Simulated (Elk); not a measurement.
# Collinear magnetic orders of TaCo2 with Elk

Does TaCo2 prefer parallel or opposed moments, or none?

Main program and level: Elk 11.2.3 (patched build); PBE; all-electron APW+lo, Dirac cores, scalar-relativistic bands.

## (1) Set-up

The structure is cubic, space group Fd-3m (No. 227). The conventional cell has a = 6.710 Å, b = 6.710 Å, c = 6.710 Å, α = 90.00°, β = 90.00°, γ = 90.00°. Ta has 12 Co at 2.78 Å and 4 Ta at 2.91 Å nearest. Nearest to Co lie 6 Co at 2.37 Å and 6 Ta at 2.78 Å. Farther neighbours are not listed.

## (2) Start 1: ferro ++++

Parallel moments need no larger cell; this start tests for a ferromagnetic state only.

Moments are seeded by fields in the spheres (the last three columns under atoms), set against the wanted direction and reduced each loop.

Input file elk.in:

```
tasks
  0
  33
  73

xctype
  20

rgkmax
  7.0

nempty
  8

swidth
  0.003

reducebf
  0.5

epsengy
  1e-05

maxscl
  100

lmaxi
  2

lmaxapw
  10

lmaxo
  8

spinpol
  .true.

sppath
  './'

avec
  0.00000000000 6.34003114812 6.34003114812
  6.34003114812 0.00000000000 6.34003114812
  6.34003114812 6.34003114812 0.00000000000

atoms
  2
  'Ta.in'
  2
  0.0000000000 0.0000000000 0.0000000000   0.000000 0.000000 0.000000
  0.2500000000 0.2500000000 0.2500000000   0.000000 0.000000 0.000000
  'Co.in'
  4
  0.6250000000 0.6250000000 0.6250000000   0.000000 0.000000 -0.150000
  0.1250000000 0.6250000000 0.6250000000   0.000000 0.000000 -0.150000
  0.6250000000 0.6250000000 0.1250000000   0.000000 0.000000 -0.150000
  0.6250000000 0.1250000000 0.6250000000   0.000000 0.000000 -0.150000

ngridk
  6 6 6

plot3d
  0 0 0
  1 0 0
  0 1 0
  0 0 1
  24 24 24
```

The run is started by

```console
OMP_NUM_THREADS=4 elk
```

Numbers of over 12 decimals in the logs are rounded to 6 here.

What it wrote:

```text
Warning(init1): few empty states an atom for a second variation :    8.000000000
 they are its basis, with spin, DFT+U, afieldc (12 by default), in Hartree-Fock and RDMFT; 30 and more for pressures
Warning(gndstate): core states of species 2 leak from the muffin-tin :   0.1220792907E-02

--- INFO.OUT ---
┌─────────────────────────┐
│ Elk code version 11.2.3 │
└─────────────────────────┘

All units are atomic (Hartree, Bohr, etc.)

┌─────────────────────────────────────────────────┐
│ Ground-state run starting from atomic densities │
└─────────────────────────────────────────────────┘

Lattice vectors :
   0.000000000       6.340031148       6.340031148
   6.340031148       0.000000000       6.340031148
   6.340031148       6.340031148       0.000000000

Reciprocal lattice vectors :
 -0.4955169115      0.4955169115      0.4955169115
  0.4955169115     -0.4955169115      0.4955169115
  0.4955169115      0.4955169115     -0.4955169115

Unit cell volume      :    509.6877201
Brillouin zone volume :   0.4866709627

Muffin-tin inner radius fraction :   0.1000000000E-01

Nuclei treated as point charges

Species : 1 (Ta)
 parameters loaded from : Ta.in
 name : tantalum
 nuclear charge    :   -73.00000000
 electronic charge :    73.00000000
 atomic mass :    329847.8435
 muffin-tin radius :    2.720314018
 number of radial points in muffin-tin :   1393
 inner part over the whole radius :   0.9888570425E-02
 number on inner part of muffin-tin    :    998
 approximate nuclear radius :   0.1005189763E-03
 number of mesh points to nuclear radius :    520
 atomic positions (lattice), magnetic fields (Cartesian) :
  1 :   0.37500000  0.37500000  0.37500000    0.00000000  0.00000000  0.00000000
  2 :  -0.37500000 -0.37500000 -0.37500000    0.00000000  0.00000000  0.00000000

Species : 2 (Co)
 parameters loaded from : Co.in
 name : cobalt
 nuclear charge    :   -27.00000000
 electronic charge :    27.00000000
 atomic mass :    107428.6517
 muffin-tin radius :    2.216539509
 number of radial points in muffin-tin :    993
 inner part over the whole radius :   0.9918252881E-02
 number on inner part of muffin-tin    :    699
 approximate nuclear radius :   0.7243775530E-04
 number of mesh points to nuclear radius :    335
 atomic positions (lattice), magnetic fields (Cartesian) :
  1 :   0.00000000  0.00000000  0.00000000    0.00000000  0.00000000 -0.15000000
  2 :   0.50000000  0.00000000  0.00000000    0.00000000  0.00000000 -0.15000000
  3 :   0.00000000  0.00000000  0.50000000    0.00000000  0.00000000 -0.15000000
  4 :   0.00000000  0.50000000  0.00000000    0.00000000  0.00000000 -0.15000000

Total number of atoms per unit cell :    6
Total muffin-tin volume :    351.1089675
 ratio of muffin-tin to unit cell volume :   0.6888707607

Spin treatment :
 spin-polarised
 global magnetic field (Cartesian) :    0.000000000       0.000000000       0.000000000
 collinear magnetisation in z-direction

Number of Bravais lattice symmetries :   48
Number of crystal symmetries         :   48
Crystal has inversion symmetry
Real symmetric eigensolver will be used

k-point grid :      6     6     6
k-point offset :    0.000000000       0.000000000       0.000000000
k-point set is reduced with full crystal symmetry group
Total number of k-points :       16

Muffin-tin radius times maximum |G+k| :    7.000000000
 using average radius
Maximum |G+k| for APW functions       :    2.935669814
Maximum (1/2)|G+k|²                   :    4.309078628
Maximum |G| for potential and density :    12.00000000
Constant for pseudocharge density :    8
 order of it for each species :   15  15
 order of it for pair densities of each species (exact exchange by exxq0 0: 17) :   13   8
Radial integration step length :    1

G-vector grid sizes :     35    35    35
Number of G-vectors :    14841

Maximum angular momentum used for
 APW functions            :   10
 outer part of muffin-tin :    8
 inner part of muffin-tin :    2

Total nuclear charge    :   -254.0000000
Total core charge       :    140.0000000
Total valence charge    :    114.0000000
Total excess charge     :    0.000000000
Total electronic charge :    254.0000000

Effective Wigner radius, rₛ :   0.7824572425

Number of empty states         :     48
Total number of valence states :    212
Total number of core states    :    140

Third-order local-orbitals added for an l without core states : T
Total number of local-orbitals :    156

Exchange-correlation functional :     20     0     0
 Perdew-Burke-Ernzerhof, Phys. Rev. Lett. 77, 3865 (1996)
 gradient requirement :    1
 generalised gradient approximation (GGA)

Smearing type :    3
 Fermi-Dirac
Smearing width :   0.3000000000E-02
Effective electronic temperature (K) :    947.3250744

Mixing type :    3
 Broyden mixing, J. Phys. A: Math. Gen. 17, L317 (1984)

Kohn-Sham potential initialised from atomic data

┌──────────────────────────────┐
│ Self-consistent loop started │
└──────────────────────────────┘

┌─────────────────┐
│ Loop number : 1 │
└─────────────────┘

Energies :
 Fermi                       :     0.270693
 sum of occupied eigenvalues :     -22341.101045095
 electron kinetic            :      40734.201171487
 core electron kinetic       :      39022.977508232
 Coulomb                     :     -76686.385528488
 Coulomb potential           :     -61944.932807606
 nuclear-nuclear             :     -4028.9581158902
 electron-nuclear            :     -83483.587629356
 Hartree                     :      10826.160216758
 Madelung                    :     -45713.919124685
 xc potential                :     -1130.0739877701
 xc effective B-field        :    -0.142244
 external B-field            :      0.000000
 exchange                    :     -860.43823334322
 correlation                 :     -13.983616326218
 electron entropic           :    -0.54501171514582E-02
 total energy                :     -36826.611656787
 (external B-field energy excluded from total)

Density of states at Fermi energy :    185.2696170
 (states/Hartree/unit cell)

Estimated indirect band gap :   0.1208167984E-03
 from k-point 4 to k-point 5
Estimated direct band gap   :   0.2905349099E-02
 at k-point 10

Charges :
 core                        :    140.0000000
 valence                     :    114.0000000
 interstitial                :    6.997860084
 muffin-tins (core leakage)
  species : 1 (Ta)
   atom 1                    :    70.48674080     (  0.2738695315E-07)
   atom 2                    :    70.48674080     (  0.2738695315E-07)
  species : 2 (Co)
   atom 1                    :    26.50716458     (  0.1266900579E-02)
   atom 2                    :    26.50716458     (  0.1266900579E-02)
[...]
│ Loop number : 2 │
└─────────────────┘

Energies :
 Fermi                       :     0.273785
 sum of occupied eigenvalues :     -22341.189910285
 electron kinetic            :      40733.567387006
 core electron kinetic       :      39022.442347477
 Coulomb                     :     -76685.778914311
 Coulomb potential           :     -61944.288295788
 nuclear-nuclear             :     -4028.9581158902
 electron-nuclear            :     -83483.014774106
 Hartree                     :      10826.193975685
 Madelung                    :     -45713.634766417
 xc potential                :     -1130.1685346005
 xc effective B-field        :    -0.149457
 external B-field            :      0.000000
 exchange                    :     -860.30288025950
 correlation                 :     -13.983900946313
 electron entropic           :    -0.55896886564468E-02
 total energy                :     -36826.503898200
 (external B-field energy excluded from total)

Density of states at Fermi energy :    190.9766579
 (states/Hartree/unit cell)

Estimated indirect band gap :   0.1445494303E-02
 from k-point 7 to k-point 10
Estimated direct band gap   :   0.1807514885E-02
 at k-point 10

Charges :
 core                        :    140.0000000
 valence                     :    114.0000000
 interstitial                :    7.047403358
 muffin-tins (core leakage)
  species : 1 (Ta)
   atom 1                    :    70.56012625     (  0.2624245354E-07)
   atom 2                    :    70.56012625     (  0.2624245354E-07)
  species : 2 (Co)
   atom 1                    :    26.45808603     (  0.1269234210E-02)
   atom 2                    :    26.45808603     (  0.1269234210E-02)
   atom 3                    :    26.45808603     (  0.1269234210E-02)
   atom 4                    :    26.45808603     (  0.1269234210E-02)
 total in muffin-tins        :    246.9525966
 total calculated charge     :    253.9946769
 total charge                :    254.0000000
 error                       :   0.5323064888E-02

Moments :
 interstitial                :  -0.2938596805
 muffin-tins
  species : 1 (Ta)
   atom 1                    :  -0.2395587273
   atom 2                    :  -0.2395587273
  species : 2 (Co)
   atom 1                    :    1.289286425
   atom 2                    :    1.289286425
   atom 3                    :    1.289286425
   atom 4                    :    1.289286425
 total in muffin-tins        :    4.678028247
 total moment                :    4.384168567

RMS change in Kohn-Sham potential (target) :    3.225658511     (  0.1000000000E-05)
Absolute change in total energy (target)   :   0.1077585872     (  0.1000000000E-04)

[... loops 3 to 27 left out ...]

┌──────────────────┐
│ Loop number : 28 │
└──────────────────┘

Energies :
 Fermi                       :     0.402362
 sum of occupied eigenvalues :     -22321.569224726
 electron kinetic            :      40740.669436442
 core electron kinetic       :      39023.121988429
 Coulomb                     :     -76692.775473522
 Coulomb potential           :     -61921.070584833
 nuclear-nuclear             :     -4028.9581158902
 electron-nuclear            :     -83521.033098840
 Hartree                     :      10857.215741208
 Madelung                    :     -45732.240181106
 xc potential                :     -1141.1632847849
 xc effective B-field        :    -0.47937322613701E-02
 external B-field            :      0.000000
 exchange                    :     -860.03748547288
 correlation                 :     -13.995451301513
 electron entropic           :    -0.72591444689527E-02
 total energy                :     -36826.146232999
 (external B-field energy excluded from total)

Density of states at Fermi energy :    248.3452018
 (states/Hartree/unit cell)

Estimated indirect band gap :   0.1548356465E-03
 from k-point 15 to k-point 12
Estimated direct band gap   :   0.9014522915E-03
 at k-point 15

Charges :
 core                        :    140.0000000
 valence                     :    114.0000000
 interstitial                :    6.977460960
 muffin-tins (core leakage)
  species : 1 (Ta)
   atom 1                    :    71.55928836     ( -0.1050608489E-09)
   atom 2                    :    71.55928836     ( -0.1050608489E-09)
  species : 2 (Co)
   atom 1                    :    25.97599058     (  0.1220792689E-02)
   atom 2                    :    25.97599058     (  0.1220792689E-02)
   atom 3                    :    25.97599058     (  0.1220792689E-02)
   atom 4                    :    25.97599058     (  0.1220792689E-02)
 total in muffin-tins        :    247.0225390
 total calculated charge     :    253.9949818
 total charge                :    254.0000000
 error                       :   0.5018164354E-02

Moments :
 interstitial                :  -0.1096138174E-01
 muffin-tins
  species : 1 (Ta)
   atom 1                    :  -0.3274045995E-01
   atom 2                    :  -0.3274045995E-01
  species : 2 (Co)
   atom 1                    :   0.2338826361
   atom 2                    :   0.2338826361
   atom 3                    :   0.2338826361
   atom 4                    :   0.2338826361
 total in muffin-tins        :   0.8700496247
 total moment                :   0.8590882429

RMS change in Kohn-Sham potential (target) :   0.3906552080E-06 (  0.1000000000E-05)
Absolute change in total energy (target)   :   0.5968904588E-05 (  0.1000000000E-04)

Convergence targets achieved

┌──────────────────┐
│ Loop number : 29 │
└──────────────────┘

Energies :
 Fermi                       :     0.402362
 sum of occupied eigenvalues :     -22321.569228636
 electron kinetic            :      40740.669412857
 core electron kinetic       :      39023.121984858
 Coulomb                     :     -76692.775459756
 Coulomb potential           :     -61921.070568498
 nuclear-nuclear             :     -4028.9581158902
 electron-nuclear            :     -83521.033095108
 Hartree                     :      10857.215751243
 Madelung                    :     -45732.240175507
 xc potential                :     -1141.1632847303
 xc effective B-field        :    -0.47891455874382E-02
 external B-field            :      0.000000
 exchange                    :     -860.03748230889
 correlation                 :     -13.995451468592
 electron entropic           :    -0.72594681345725E-02
 total energy                :     -36826.146240145
 (external B-field energy excluded from total)

Density of states at Fermi energy :    248.3603422
 (states/Hartree/unit cell)

Estimated indirect band gap :   0.1514966217E-03
 from k-point 15 to k-point 12
Estimated direct band gap   :   0.8982443608E-03
 at k-point 15

Charges :
 core                        :    140.0000000
 valence                     :    114.0000000
 interstitial                :    6.977459757
 muffin-tins (core leakage)
  species : 1 (Ta)
   atom 1                    :    71.55928885     ( -0.1038955588E-09)
   atom 2                    :    71.55928885     ( -0.1038955588E-09)
  species : 2 (Co)
   atom 1                    :    25.97599063     (  0.1220792907E-02)
   atom 2                    :    25.97599063     (  0.1220792907E-02)
   atom 3                    :    25.97599063     (  0.1220792907E-02)
   atom 4                    :    25.97599063     (  0.1220792907E-02)
 total in muffin-tins        :    247.0225402
 total calculated charge     :    253.9949818
 total charge                :    254.0000000
 error                       :   0.5018160208E-02

Moments :
 interstitial                :  -0.1094869738E-01
 muffin-tins
  species : 1 (Ta)
   atom 1                    :  -0.3270748373E-01
   atom 2                    :  -0.3270748373E-01
  species : 2 (Co)
   atom 1                    :   0.2337702996
   atom 2                    :   0.2337702996
   atom 3                    :   0.2337702996
   atom 4                    :   0.2337702996
 total in muffin-tins        :   0.8696662310
 total moment                :   0.8587175336

┌──────────────────────────────┐
│ Self-consistent loop stopped │
└──────────────────────────────┘

Warning : core states of species 2 leak from the muffin-tin :   0.1220792907E-02

Wrote STATE.OUT
```

The job ended after 9 min (4 threads of Arm Neoverse V1, shared host; peak memory 0.83 GiB; 35 min of CPU time).

Spin moment in the muffin-tin sphere by atom:

```
atom  spin moment in the muffin-tin sphere (μB)
 Ta1                                     -0.033
 Ta2                                     -0.033
 Co3                                      0.234
 Co4                                      0.234
 Co5                                      0.234
 Co6                                      0.234
```

Read from the output:

```yaml
density_of_states_at_the_fermi_level: 9.127 states/eV/cell
moment_between_the_spheres: -0.01095 μB
magnetization: 0.8587 μB
final_state: ferromagnetic
```

After 29 cycles the largest moment stands at 0.234 μB.

(Continued in part 2 of 2.)

[Logs and program files are shortened in this print: banners, set-up blocks, solver, clock and traceback lines can be left out without a mark of their own.]

[Logs are printed without paths, hosts, clocks, repeated set-up lines and the standing remarks that a program may print on its own settings, such as how far it seeks lower states.]

[Hosts, paths, dates, database ids (printed as entryN), source tags and the programs' standing remarks are cut or masked in the printed files.]

[Where a cell is said to come from a database of computed structures, the database is the Materials Project.]
